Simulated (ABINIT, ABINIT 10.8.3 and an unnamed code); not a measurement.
# BeTe (F-43m): Bethe-Salpeter spectra with ABINIT

Aim: the absorption spectrum of BeTe (F-43m) with electron-hole interaction, and what each part of the kernel does.

Method: PBE and many-body steps on it, plane waves, in ABINIT 10.8.3 and the unnamed code.

## (1) Set-up

The structure is cubic, space group F-43m (No. 216). Conventional cell: a = 5.663 Å, b = 5.663 Å, c = 5.663 Å, α = 90.00°, β = 90.00°, γ = 90.00°. Nearest to Be lie 4 Te at 2.45 Å. Nearest to Te lie 4 Be at 2.45 Å. Farther neighbours and most contacts between anions are not listed.

The cell and positions are those that the Materials Project relaxed with its own functionals (PBE, PBE+U or r2SCAN), kept fixed. Spin-orbit coupling is left out unless a step names it.

## (2) Empty states on the mesh, 6×6×6 mesh, 112 bands

This step: ABINIT 10.8.3; DFT, PBE, plane waves, norm-conserving pseudopotentials.

The sums over transitions need many empty states on a uniform mesh; this step solves for them.

run.abi

```
acell 3*1.0 Angstrom
rprim 
  -0.000000000000 2.831458787600 2.831458787600
  2.831458787600 0.000000000000 2.831458787600
  2.831458787600 2.831458787600 0.000000000000
ntypat 2
znucl 4 52
natom 2
typat 1 2
xred 
  0.000000000000 0.000000000000 0.000000000000
  0.750000000000 0.750000000000 0.750000000000
pp_dirpath "pseudos"
pseudos "Be.upf, Te.upf"
ecut 49
ngkpt 6 6 6
nshiftk 1
shiftk 0 0 0
kptopt 1
chksymbreak 0
iscf -2
irdden 1
istwfk *1
nband 112
nbdbuf 10
tolwfr 1e-09
nstep 60
prtvol 0
indata_prefix "in"
outdata_prefix "out"
tmpdata_prefix "tmp"
```

On the command line:

```bash
$ OMP_NUM_THREADS=1 mpirun -n 8 abinit run.abi > log
```

Numbers of over 12 decimals in the logs are rounded to 6 here.

The log of the run:

```text
.Version 10.8.3 of ABINIT. v10.8.2 released Aug 2026.

 Symmetries : space group F-4 3 m (#216); Bravais cF (face-center cubic)
[... echo of the input left out ...]
== DATASET  1 ==================================================================
-   mpi_nproc: 8, omp_nthreads: 1 (-1 if OMP is not activated)

--- !DatasetInfo
iteration_state: {dtset: 1, }
dimensions: {natom: 2, nkpt: 16, mband: 112, nsppol: 1, nspinor: 1, nspden: 1, mpw: 5040, }
cutoff_energies: {ecut:  49.0, pawecutdg:  -1.0, }
[...]
3.14553    3.14553    3.23093    3.23093    3.23093    3.25613    3.25613    3.25613
   3.25775    3.25775    3.25775    3.33194    3.34496    3.34519    3.36183    3.37616
 prteigrs : prtvol=0 or 1, do not print more k-points.

== END DATASET(S) ==============================================================
================================================================================

 -outvars: echo values of variables after computation  --------
            nband         112
             nkpt          16
          spgroup         216
 [... the other variables as echoed above ...]

 Calculation completed.
```

This step gave:

```
gap                                                           : 2.027 eV
k of the valence top                                          : 0, 0, 0
k of the conduction bottom                                    : 0.5, 0.5, 0
least direct gap                                              : 3.644 eV
k points computed                                             : 16
lowest point of the top converged band, above the valence top : 76.7690 eV
```

On this mesh the gap is 2.027 eV.

The density comes from a self-consistent run that is not shown.

## (3) Screening, 6×6×6 mesh, 102 bands, screening to 149.7 eV

The RPA dielectric matrix is built and inverted for each q.

This step: RPA screening on PBE, plane waves, norm-conserving pseudopotentials.

Changes to run.abi since step 2:

```diff
@@ -20,10 +20,11 @@
 chksymbreak 0
-iscf -2
-irdden 1
 istwfk *1
-nband 112
-nbdbuf 10
-tolwfr 1e-09
-nstep 60
-prtvol 0
+occopt 1
+irdwfk 1
+optdriver 3
+nband 102
+ecuteps 5.5
+inclvkb 2
+awtr 1
+symchi 1
 indata_prefix "in"
```

The log of the run:

```text
.Version 10.8.3 of ABINIT. v10.8.2 released Aug 2026.

 Symmetries : space group F-4 3 m (#216); Bravais cF (face-center cubic)
[... echo of the input left out ...]
== DATASET  1 ==================================================================
-   mpi_nproc: 8, omp_nthreads: 1 (-1 if OMP is not activated)

--- !DatasetInfo
iteration_state: {dtset: 1, }
dimensions: {natom: 2, nkpt: 16, mband: 102, nsppol: 1, nspinor: 1, nspden: 1, mpw: 5040, }
cutoff_energies: {ecut:  49.0, pawecutdg:  -1.0, }
[...]
--------------------------------------------------------------------------------
[... chi0 elements left out ...]
 For q-point:  0.000010 0.000020 0.000030
  dielectric constant =   7.3330
  dielectric constant without local fields =   8.4828

  Average fulfillment of the sum rule on Im[epsilon] for q-point    1 :     64.98  [%]
[... wings left out ...]
  q-point number  2        q = ( 0.166667, 0.000000, 0.000000) [r.l.u.]
--------------------------------------------------------------------------------
[... chi0 elements left out ...]
  Average fulfillment of the sum rule on Im[epsilon] for q-point    2 :     77.63  [%]

 [... 14 further q-points ...]
```

This step gave:

| Quantity | Value |
| --- | --- |
| ε∞ with local fields, on this mesh, along the program's q direction | 7.333 |
| the same without local fields | 8.483 |
| plasma frequency | 29.16 eV |
| plane waves in the screening matrix | 169 |

Local fields lower ε∞ by 14 %.

## (4) Self-energy, 6×6×6 mesh, 102 bands, screening to 149.7 eV

The self-energy is evaluated for the states that the input lists, and the levels follow from it, in one-shot runs by the linearised quasiparticle equation.

This step: G0W0 on PBE, plane waves, norm-conserving pseudopotentials.

Changes to run.abi since step 3:

```diff
@@ -23,8 +23,17 @@
 irdwfk 1
-optdriver 3
+optdriver 4
 nband 102
+gwcalctyp 0
+ecutsigx 49
+symsigma 1
+nkptgw 2
+kptgw 
+  0.0000000000 0.0000000000 0.0000000000
+  0.5000000000 0.5000000000 0.0000000000
+bdgw 
+  12 17
+  13 16
 ecuteps 5.5
-inclvkb 2
-awtr 1
-symchi 1
+irdscr 1
+ppmodel 1
 indata_prefix "in"
```

The log of the run:

```text
.Version 10.8.3 of ABINIT. v10.8.2 released Aug 2026.

 Symmetries : space group F-4 3 m (#216); Bravais cF (face-center cubic)
[... echo of the input left out ...]
== DATASET  1 ==================================================================
-   mpi_nproc: 8, omp_nthreads: 1 (-1 if OMP is not activated)

--- !DatasetInfo
iteration_state: {dtset: 1, }
dimensions: {natom: 2, nkpt: 16, mband: 102, nsppol: 1, nspinor: 1, nspden: 1, mpw: 5040, }
cutoff_energies: {ecut:  49.0, pawecutdg:  -1.0, }
[...]
Band     E0 <VxcDFT>   SigX SigC(E0)      Z dSigC/dE  Sig(E)    E-E0       E
[...]
15   7.630  -8.969  -5.172  -3.700   0.817  -0.223  -8.890   0.079   7.709
       16   8.313  -9.819  -5.887  -3.740   0.812  -0.232  -9.664   0.156   8.468

== END DATASET(S) ==============================================================
================================================================================

 -outvars: echo values of variables after computation  --------
           etotal      0.0000000000E+00
            nband         102
             nkpt          16
          spgroup         216
 [... the other variables as echoed above ...]

 Calculation completed.
```

Numbers from this step:

```
G0W0 gap on the points computed              : 2.786 eV
starting gap on the mesh                     : 2.027 eV
k of the valence top                         : 0, 0, 0
k of the conduction bottom                   : 0.5, 0.5, 0
least direct G0W0 gap on the computed points : 4.662 eV
```

The gap on the mesh goes from 2.03 eV to 2.79 eV, a correction of +0.76 eV.

The gap opens by 0.759 eV; the next steps shift the empty bands rigidly by 0.759 eV. The least direct G0W0 gap is 4.662 eV, so this shift leaves the direct transitions −0.26 eV off.

## (5) Beyond Tamm-Dancoff

Light makes an electron and a hole together. The Bethe-Salpeter equation adds their screened attraction and their exchange, in a window of bands around the gap.

This step: Bethe-Salpeter equation on PBE with a scissors shift, plane waves, norm-conserving pseudopotentials.

Changes to run.abi since step 4:

```diff
@@ -23,17 +23,17 @@
 irdwfk 1
-optdriver 4
-nband 102
-gwcalctyp 0
-ecutsigx 49
-symsigma 1
-nkptgw 2
-kptgw 
-  0.0000000000 0.0000000000 0.0000000000
-  0.5000000000 0.5000000000 0.0000000000
-bdgw 
-  12 17
-  13 16
-ecuteps 5.5
+optdriver 99
+bs_calctype 1
+mbpt_sciss 0.759 eV
+bs_loband 13
+nband 16
+bs_exchange_term 1
+bs_coulomb_term 11
+bs_coupling 1
+bs_algorithm 1
+bs_freq_mesh 0 8 0.05 eV
+zcut 0.15 eV
+ecuteps 4
+ecutwfn 24.5
+inclvkb 2
 irdscr 1
-ppmodel 1
 indata_prefix "in"
```

The log of the run:

```text
.Version 10.8.3 of ABINIT. v10.8.2 released Aug 2026.

 Symmetries : space group F-4 3 m (#216); Bravais cF (face-center cubic)
[... echo of the input left out ...]
== DATASET  1 ==================================================================
-   mpi_nproc: 8, omp_nthreads: 1 (-1 if OMP is not activated)

--- !DatasetInfo
iteration_state: {dtset: 1, }
dimensions: {natom: 2, nkpt: 16, mband: 16, nsppol: 1, nspinor: 1, nspden: 1, mpw: 1807, }
cutoff_energies: {ecut:  24.5, pawecutdg:  -1.0, }
electrons: {nelect:   2.80000000E+01, charge:   0.00000000E+00, occopt:   1.00000000E+00, tsmear:   1.00000000E-02, }

 Exciton: Calculation of dielectric properties by solving the Bethe-Salpeter equation
 in frequency domain and reciprocal space on a transitions basis set.
 Based on a program developed by L. Reining, V. Olevano, F. Sottile,
 S. Albrecht, and G. Onida. Incorporated in ABINIT by M. Giantomassi.

.Using double precision arithmetic ; gwpc =  8

[... cell and pseudopotentials left out ...]
--------------------------------------------------------------------------------

 ==== K-mesh for the wavefunctions ====
 Number of points in the irreducible wedge :    16
[... list of points left out ...]
 Together with 24 symmetry operations and time-reversal symmetry
 yields   216 points in the full Brillouin Zone.

 ==== Q-mesh for the screening function ====
 Number of points in the irreducible wedge :    16
[... list of points left out ...]
 Together with 24 symmetry operations and time-reversal symmetry
 yields   216 points in the full Brillouin Zone.

 vcoul_init : cutoff-mode = AUXILIARY_FUNCTION
 q-points for optical limit:   1
     1)      0.000010    0.000020    0.000030
 setmesh: FFT mesh size selected  =    24x   24x   24
          total number of points  =        13824

 ==== Fundamental parameters for the solution of the Bethe-Salpeter equation: ====
 Algorithm: Direct diagonalization.
 Dimension of the v, W matrices,  npweps  = 113
 Cutoff for the wavefunctions,    npwwfn  = 1807
 Number of k-points in the IBZ,   nkibz   = 16
 Highest empty band included,     nband   = 16
 === Spin UP ===
 Number of resonant transitions          864
 Lowest occupied state                   13
 Highest occupied state                  14
 Lowest unoccupied state                 15
 Highest unoccupied state                16
 Minimum frequency [eV]           Emin    =   0.00
 Maximum frequency [eV]           Emax    =   8.00
 Frequency step [eV]              dE      =   0.05
 Lorentzian broadening [eV]       eta     =   0.15
 RPA L0 with KS energies and KS wavefunctions
 Scissors operator energy [eV] =          0.76
 Local fields effects (v term) included
 Excitonic effects (W term) included
 Full W_GG' included
 W is read from an external SCR file
 Resonant + Coupling calculation

 Calculating epsilon_Macro(q-->0,w), along the following directions:
 q = (  0.983328  0.000000  0.000000) [r.l.u.]
 q = (  0.000000  0.983328  0.000000) [r.l.u.]
 q = (  0.000000  0.000000  0.983328) [r.l.u.]
 q = (  0.000000  0.851587  0.851587) [r.l.u.]
 q = (  0.851587  0.000000  0.851587) [r.l.u.]
 q = (  0.851587  0.851587  0.000000) [r.l.u.]
 Number of electrons calculated from density =   27.9509; Expected =   28.0000
 average of density, n =  0.091230
 r_s =    1.3780
 omega_plasma =   29.1357 [eV]

. Writing resonant excitonic Hamiltonian on file out_BSR; file size=   0.01 [Gb].
. Writing coupling excitonic Hamiltonian on file out_BSC; file size=   0.01 [Gb].
. Direct diagonalization of the full excitonic Hamiltonian, Matrix size= 1728
. Using LAPACK sequential version to solve FHv = ev with H positive definite.
 First excitonic eigenvalue:    4.13 [eV].
 Last  excitonic eigenvalue:   11.18 [eV].

 GW  direct gap       4.40  0.00 [eV]
 EXC direct gap       4.13  0.00 [eV]
 EXC binding energy   0.28  0.00 [eV]

 Excitonic eigenvalues up to the GW energy gap [eV]
865 (  4.13  0.00)
866 (  4.13  0.00)
867 (  4.14  0.00)
868 (  4.14  0.00)
869 (  4.27  0.00)
870 (  4.27  0.00)
[...]
882 (  4.32  0.00)
883 (  4.32  0.00)
884 (  4.32  0.00)

 Macroscopic dielectric function:
 omega [eV] <KS_RPA_nlf>  <GW_RPA_nlf>  <BSE>
   0.0000   6.9573   0.0000   6.1521   0.0000   6.5096  -0.0000
   0.0500   6.9579   0.0039   6.1525   0.0025   6.5101   0.0033
   0.1000   6.9599   0.0079   6.1537   0.0050   6.5118   0.0067
   0.1500   6.9632   0.0118   6.1558   0.0075   6.5145   0.0100
   0.2000   6.9678   0.0158   6.1587   0.0100   6.5184   0.0133
   0.2500   6.9737   0.0198   6.1625   0.0125   6.5234   0.0167
   0.3000   6.9809   0.0238   6.1671   0.0151   6.5295   0.0201
   0.3500   6.9895   0.0279   6.1725   0.0176   6.5367   0.0235
   0.4000   6.9994   0.0320   6.1788   0.0202   6.5451   0.0270
   0.4500   7.0107   0.0361   6.1859   0.0228   6.5547   0.0305

 Writing KS-RPA macroscopic dielectric function without local fields to file: out_RPA_NLF_MDF
 Writing GW-RPA macroscopic dielectric function without local fields to file: out_GW_NLF_MDF
 Writing EXC Macroscopic dielectric function to file: out_EXC_MDF

== END DATASET(S) ==============================================================
================================================================================

 -outvars: echo values of variables after computation  --------
           etotal      0.0000000000E+00
            nband          16
             nkpt          16
          spgroup         216
 [... the other variables as echoed above ...]

 Calculation completed.
```

Numbers from this step:

```yaml
direct_gap_of_the_transition_levels: 4.403 eV
transitions_in_the_window: 864
lowest_state: 4.13 eV
binding_of_the_lowest_state_below_the_direct_gap: 0.2726 eV
coulomb_term_of_one_mesh_cell: 0.2605 eV
```

The binding is 1.0 times the screened Coulomb term of one mesh cell (0.26 eV), so it is not shown settled.

The lowest state lies at 4.130 eV, 0.273 eV under the direct gap.

Mean over the three Cartesian directions of q; broadening 0.15 eV; transition window only. Limits: finite bands, cutoff and mesh; no spin-orbit coupling; exciton not shown settled in the k mesh. ε₂ against photon energy; read off at these points:

```tsv
photon energy (eV)	BSE	no electron-hole interaction	Kohn-Sham, no shift
0.000	0	0	0
0.250	0.0167	0.0125	0.0198
0.500	0.0340	0.0253	0.0403
0.750	0.0525	0.0389	0.0623
1.000	0.0728	0.0535	0.0868
1.250	0.0960	0.0696	0.115
1.500	0.123	0.0880	0.149
1.750	0.156	0.109	0.191
2.000	0.197	0.135	0.245
2.250	0.250	0.166	0.317
2.500	0.322	0.206	0.421
2.750	0.424	0.258	0.580
3.000	0.579	0.328	0.852
3.250	0.836	0.429	1.42
3.500	1.32	0.584	3.11
3.750	2.49	0.850	8.95
4.000	6.84	1.39	14.0
4.250	20.6	3.00	10.7
4.300	21.1	3.70	10.6
4.500	19.2	8.65	17.5
4.750	12.5	13.7	26.0
4.900	18.1	13.6	36.8
5.000	20.9	10.9	31.2
5.250	24.8	17.2	10.0
5.300	25.9	18.7	8.67
5.500	16.5	25.2	6.97
5.650	8.50	36.7	7.24
5.750	6.17	32.1	6.66
6.000	4.97	10.3	4.68
6.250	4.84	6.94	3.59
6.500	3.22	6.75	4.96
6.750	2.68	4.82	4.84
7.000	3.24	3.54	7.24
7.250	3.61	5.02	5.52
7.500	6.08	4.74	3.57
7.750	4.71	7.25	2.79
```

## (6) Dielectric constant by perturbation theory

This step: unnamed code; DFT, PBE, linear response to an electric field, plane waves, PAW.

The response to a uniform field gives ε∞, a yardstick for the screening that GW builds on its mesh.

input.yaml

```yaml
crystal:
  lattice:
    - [0.0, 2.8314587876, 2.8314587876]
    - [2.8314587876, 0.0, 2.8314587876]
    - [2.8314587876, 2.8314587876, 0.0]
  atoms:
    - { symbol: Be, position: [0.0, 0.0, 0.0] }
    - { symbol: Te, position: [0.75, 0.75, 0.75] }
kpoints:
  mp_grid: { grid: [6, 6, 6] }
hamiltonian:
  xc: pbe
scf:
  occupations: { method: fixed }
dielectric: {}
```

On the command line:

```bash
$ dft run input.yaml --threads 8 --pin off --max-ram 18432MiB --backend cpu --events-out ev --progress --plain --runs-dir out
```

The log of the run:

```text
Engine: dft, aarch64-unknown-linux-gnu
Pseudopotentials: kind: paw
Pseudopotential: Be, paw, valence charge 2, recommended cutoff 420 eV (normal), Be.paw
Pseudopotential: Te, paw, valence charge 16, recommended cutoff 420 eV (normal), Te.paw
Functional definition: PBE
  parameter kappa = 0.804
  parameter beta = 0.066725
  exchange = pbe_x(kappa = kappa, mu = beta*pi^2/3)
  correlation = pbe_c(beta = beta)
[...]
site 0:
         1.36050   -0.00000   -0.00000
         0.00000    1.36050   -0.00000
         0.00000   -0.00000    1.36050
    site 1:
        -1.36050    0.00000    0.00000
        -0.00000   -1.36050    0.00000
        -0.00000    0.00000   -1.36050
  Z* charge neutrality: 1.251e-3 e pre-enforcement
  solved inside a basis spanned on kpoints, on 6×6×6 k-points, its susceptibility summed on 10×10×10: ε∞ is read to err by 2.1e-2, Z* by 1.7e-2 e (field_mesh: kpoints solves on kpoints); Z* is corrected for what the basis lacks
[key lines of the parts left out:]
SCF converged after 9 iterations
Free energy (F): -7073.439194 eV
Fermi energy:    7.193020 eV
```

The job ended after 7.5 s (8 threads; peak memory 0.43 GiB; 45 s of CPU time).

The field response gives a mean ε∞ of 7.42, which the model screening below takes as its input.

(Part 1 of 3 ends here.)

[Paths, hosts, dates, memory and timing lines, banners, echoed tables and standing remarks are left out of the program output.]

[Logs are printed without paths, hosts, clocks, repeated set-up lines and the standing remarks that a program may print on its own settings, such as how far it seeks lower states.]

[Runs of the session that timed out or met a known fault of the program may be left out.]

[Hosts, paths, dates, database ids (printed as entryN), source tags and the programs' standing remarks are cut or masked in the printed files.]

[G0W0 gaps are taken among the corrected bands and points alone; a level outside them can change the order at an edge.]

[Where the unnamed code stands beside ABINIT at settings called matched, ABINIT's density can come from a denser mesh and the files from another edition; pairs whose starting gaps differed by over 0.03 eV were left out, so agreement reads better than it is.]
